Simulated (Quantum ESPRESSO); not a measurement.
# Magnetic state of FeAgO2 from several starts

Does FeAgO2 prefer parallel or opposed moments, or none?

Method: PBE with U = 4.5 eV on Fe d (ortho-atomic projectors); plane waves with GBRV 1.5 PBE potentials, no spin-orbit coupling, in Quantum ESPRESSO 7.5.

Most raw output is cut from this account.

The database entry behind the starting cell has ideal inner coordinates that were not refined, so it need not match the best structure at ambient conditions.

## 1. The structure

Symmetry: P6_3/mmc, No. 194, hexagonal system. The conventional cell has a = 3.039 Å, b = 3.039 Å, c = 12.395 Å, α = 90.00°, β = 90.00°, γ = 120.00°. Fe has 6 O at 2.04 Å nearest. Nearest to Ag lie 2 O at 2.07 Å. Nearest to O lie 3 Fe at 2.04 Å and 1 Ag at 2.07 Å. Farther neighbours and most contacts between anions are not listed.

The cell comes from the Crystallography Open Database.

## 2. Run 1, typed as ferro ++

The signs are those of the starting moments on the seeded atoms, the atoms that are given a moment.

The input, pw.in:

```
&CONTROL
  calculation = 'scf'
  prefix = 'pwscf'
  outdir = './tmp'
  pseudo_dir = './pseudo'
  disk_io = 'nowf'
/
&SYSTEM
  ibrav = 0
  celldm(1) = 8
  nat = 8
  ntyp = 3
  ecutwfc = 40
  ecutrho = 280
  nbnd = 64
  occupations = 'smearing'
  smearing = 'fd'
  degauss = 0.00367493
  nspin = 2
  starting_magnetization(1) = 0.25
  starting_magnetization(2) = 0
  starting_magnetization(3) = 0
/
&ELECTRONS
  conv_thr = 1.6d-08
  electron_maxstep = 150
  mixing_beta = 0.3
/
ATOMIC_SPECIES
Fe     55.8450 fe_pbe_v1.5.uspp.F.UPF
Ag    107.8682 ag_pbe_v1.4.uspp.F.UPF
O      15.9990 o_pbe_v1.2.uspp.F.UPF
CELL_PARAMETERS alat
   0.7178597115922    0.0000000000000    0.0000000000000
  -0.3589298557961    0.6216847465920    0.0000000000000
   0.0000000000000    0.0000000000000    2.9278944143421
ATOMIC_POSITIONS crystal
Fe      0.0000000000    0.0000000000    0.0000000000
Fe      0.0000000000    0.0000000000    0.5000000000
Ag      0.3333333333    0.6666666667    0.2500000000
Ag      0.6666666667    0.3333333333    0.7500000000
O       0.3333333333    0.6666666667    0.0833000000
O       0.6666666667    0.3333333333    0.5833000000
O       0.3333333333    0.6666666667    0.4167000000
O       0.6666666667    0.3333333333    0.9167000000
K_POINTS automatic
8 8 2 0 0 0
HUBBARD {ortho-atomic}
U Fe-3d 4.5000
```

On the command line:

```console
> OMP_NUM_THREADS=1 mpirun -n 4 pw.x -nk 4 -in pw.in > pw.out
```

It took 86 s on 4 MPI ranks of Arm Neoverse V1, shared host; peak memory 0.63 GiB; 5.7 min of CPU time.

Spin moment in the atom's sphere by atom:

```
atom  spin moment in the atom's sphere (μB)
 Fe1                                   4.00
 Fe2                                   4.00
 Ag3                                   0.04
 Ag4                                   0.04
  O5                                   0.28
  O6                                   0.28
  O7                                   0.28
  O8                                   0.28
```

This step gave:

| Property | Result |
| --- | --- |
| smearing term TS | 5.55e-7 eV |
| magnetization | 10 μB |
| absolute magnetization | 10.01 μB |
| final state | ferromagnetic |

## 3. Run 2, typed as antiferro +−

Edit pw.in of step 2 so:

```diff
@@ -11,6 +11,6 @@
   nat = 8
-  ntyp = 3
+  ntyp = 4
   ecutwfc = 40
   ecutrho = 280
-  nbnd = 64
+  nbnd = 60
   occupations = 'smearing'
@@ -20,4 +20,5 @@
   starting_magnetization(1) = 0.25
-  starting_magnetization(2) = 0
+  starting_magnetization(2) = -0.25
   starting_magnetization(3) = 0
+  starting_magnetization(4) = 0
 /
@@ -29,3 +30,4 @@
 ATOMIC_SPECIES
-Fe     55.8450 fe_pbe_v1.5.uspp.F.UPF
+Fe1    55.8450 fe_pbe_v1.5.uspp.F.UPF
+Fe2    55.8450 fe_pbe_v1.5.uspp.F.UPF
 Ag    107.8682 ag_pbe_v1.4.uspp.F.UPF
@@ -37,4 +39,4 @@
 ATOMIC_POSITIONS crystal
-Fe      0.0000000000    0.0000000000    0.0000000000
-Fe      0.0000000000    0.0000000000    0.5000000000
+Fe1     0.0000000000    0.0000000000    0.0000000000
+Fe2     0.0000000000    0.0000000000    0.5000000000
 Ag      0.3333333333    0.6666666667    0.2500000000
@@ -48,2 +50,3 @@
 HUBBARD {ortho-atomic}
-U Fe-3d 4.5000
+U Fe1-3d 4.5000
+U Fe2-3d 4.5000
```

Elapsed: 93 s, on 4 MPI ranks; peak memory 0.74 GiB.

Spin moment in the atom's sphere by atom:

```csv
atom,spin moment in the atom's sphere (μB)
Fe1,4.00
Fe2,-4.00
Ag3,0.00
Ag4,0.00
O5,0.27
O6,-0.27
O7,-0.27
O8,0.27
```

Read from the output:

```yaml
smearing_term_ts: 1.13e-7 eV
magnetization: 0 μB
absolute_magnetization: 9.851 μB
final_state: antiferromagnetic
```

## 4. Run 3 (no spin polarisation)

Edit pw.in of step 3 so:

```diff
@@ -11,3 +11,3 @@
   nat = 8
-  ntyp = 4
+  ntyp = 3
   ecutwfc = 40
@@ -18,7 +18,2 @@
   degauss = 0.00367493
-  nspin = 2
-  starting_magnetization(1) = 0.25
-  starting_magnetization(2) = -0.25
-  starting_magnetization(3) = 0
-  starting_magnetization(4) = 0
 /
@@ -30,4 +25,3 @@
 ATOMIC_SPECIES
-Fe1    55.8450 fe_pbe_v1.5.uspp.F.UPF
-Fe2    55.8450 fe_pbe_v1.5.uspp.F.UPF
+Fe     55.8450 fe_pbe_v1.5.uspp.F.UPF
 Ag    107.8682 ag_pbe_v1.4.uspp.F.UPF
@@ -39,4 +33,4 @@
 ATOMIC_POSITIONS crystal
-Fe1     0.0000000000    0.0000000000    0.0000000000
-Fe2     0.0000000000    0.0000000000    0.5000000000
+Fe      0.0000000000    0.0000000000    0.0000000000
+Fe      0.0000000000    0.0000000000    0.5000000000
 Ag      0.3333333333    0.6666666667    0.2500000000
@@ -50,3 +44,2 @@
 HUBBARD {ortho-atomic}
-U Fe1-3d 4.5000
-U Fe2-3d 4.5000
+U Fe-3d 4.5000
```

It took 37 s on 4 MPI ranks; peak memory 0.59 GiB; 2.4 min of CPU time.

This step gave:

```yaml
smearing_term_ts: 0.07661 eV
final_state: non-magnetic (no spin polarisation)
```

## 5. An input with a fault

One input was spoiled on purpose, to see how the program answers.

Edit pw.in of step 4 so:

```diff
@@ -9,3 +9,2 @@
   ibrav = 0
-  celldm(1) = 8
   nat = 8
@@ -14,3 +13,3 @@
   ecutrho = 280
-  nbnd = 60
+  nbnd = 64
   occupations = 'smearing'
@@ -18,2 +17,6 @@
   degauss = 0.00367493
+  nspin = 2
+  starting_magnetization(1) = 0.25
+  starting_magnetization(2) = 0
+  starting_magnetization(3) = 0
 /
@@ -21,3 +24,3 @@
   conv_thr = 1.6d-08
-  electron_maxstep = 150
+  electron_maxstep = 100
   mixing_beta = 0.3
@@ -28,6 +31,6 @@
 O      15.9990 o_pbe_v1.2.uspp.F.UPF
-CELL_PARAMETERS alat
-   0.7178597115922    0.0000000000000    0.0000000000000
-  -0.3589298557961    0.6216847465920    0.0000000000000
-   0.0000000000000    0.0000000000000    2.9278944143421
+CELL_PARAMETERS angstrom
+   3.0390000000    0.0000000000    0.0000000000
+  -1.5195000000    2.6318512021    0.0000000000
+   0.0000000000    0.0000000000   12.3950000000
 ATOMIC_POSITIONS crystal
@@ -42,3 +45,3 @@
 K_POINTS automatic
-8 8 2 0 0 0
+1 1 1 0 0 0
 HUBBARD {ortho-atomic}
```

On the command line:

```console
> OMP_NUM_THREADS=1 mpirun -n 4 pw.x -in pw.in > pw.out
```

Elapsed: 13 s, on 4 MPI ranks; peak memory 0.47 GiB; 53 s of CPU time.

Convergence was reached, yet the input spoils the result.

The fault in the input: one k-point for a small cell.

Side by side:

```
                   quantity  this run  same start on sound input  difference
        largest moment (μB)    1.0392                     4.0009       -2.96
         magnetization (μB)         2                         10          -8
absolute magnetization (μB)     2.848                     10.005       -7.16
```

The two runs differ clearly in the magnetization: 2 μB against 10 μB.

## 6. The states side by side

An order is kept where moments of 0.15 μB or more survive with the typed signs; meshes match where a doubled cell samples the same k points as the first cell.

Orders:

```csv
start,final state,typed order kept,energy over the lowest (meV a seeded atom),largest site moment (μB),net moment (μB a cell of the first run),mesh matched,CPU time (s)
ferro ++,ferromagnetic,yes,7.558,4.001,10,yes,342.8
antiferro +-,antiferromagnetic,yes,0,3.998,0,yes,373.2
no spin polarisation,non-magnetic,-,2411,0,0,yes,146
```

## 7. Occupations of the corrected shells in the lowest state

Occupations of the Hubbard shells:

| block | type | shell | spin | electrons | occupation numbers |
| --- | --- | --- | --- | --- | --- |
| 1 | Fe1 | 3d | up | 4.98 | 0.995 0.995 0.996 0.997 0.997 |
| 1 | Fe1 | 3d | down | 0.7092 | 0.050 0.066 0.066 0.264 0.264 |
| 2 | Fe2 | 3d | up | 0.7092 | 0.050 0.066 0.066 0.264 0.264 |
| 2 | Fe2 | 3d | down | 4.98 | 0.995 0.995 0.996 0.997 0.997 |

## 8. Outcome

| Quantity | Value |
| --- | --- |
| lowest state found | antiferromagnetic (from antiferro +-) |
| largest site moment | 4.00 μB |
| next state with moments | ferromagnetic, 7.56 meV a seeded atom higher |
| state without moments (under the same U) | 2411 meV a seeded atom higher |

What this shows: Under a U the spinless run pays the Hubbard penalty of a partly filled shell, so its energy overstates what forming the moments gains. Only these 3 starts were compared; other wavevectors, canted and longer-period orders were not.

[Logs and program files are shortened in this print: banners, set-up blocks, solver, clock and traceback lines can be left out without a mark of their own.]

[Logs are printed without paths, hosts, clocks, repeated set-up lines and the standing remarks that a program may print on its own settings, such as how far it seeks lower states.]

[Hosts, paths, dates, database ids (printed as entryN), source tags and the programs' standing remarks are cut or masked in the printed files.]

[Where a cell is said to come from a database of computed structures, the database is the Materials Project.]
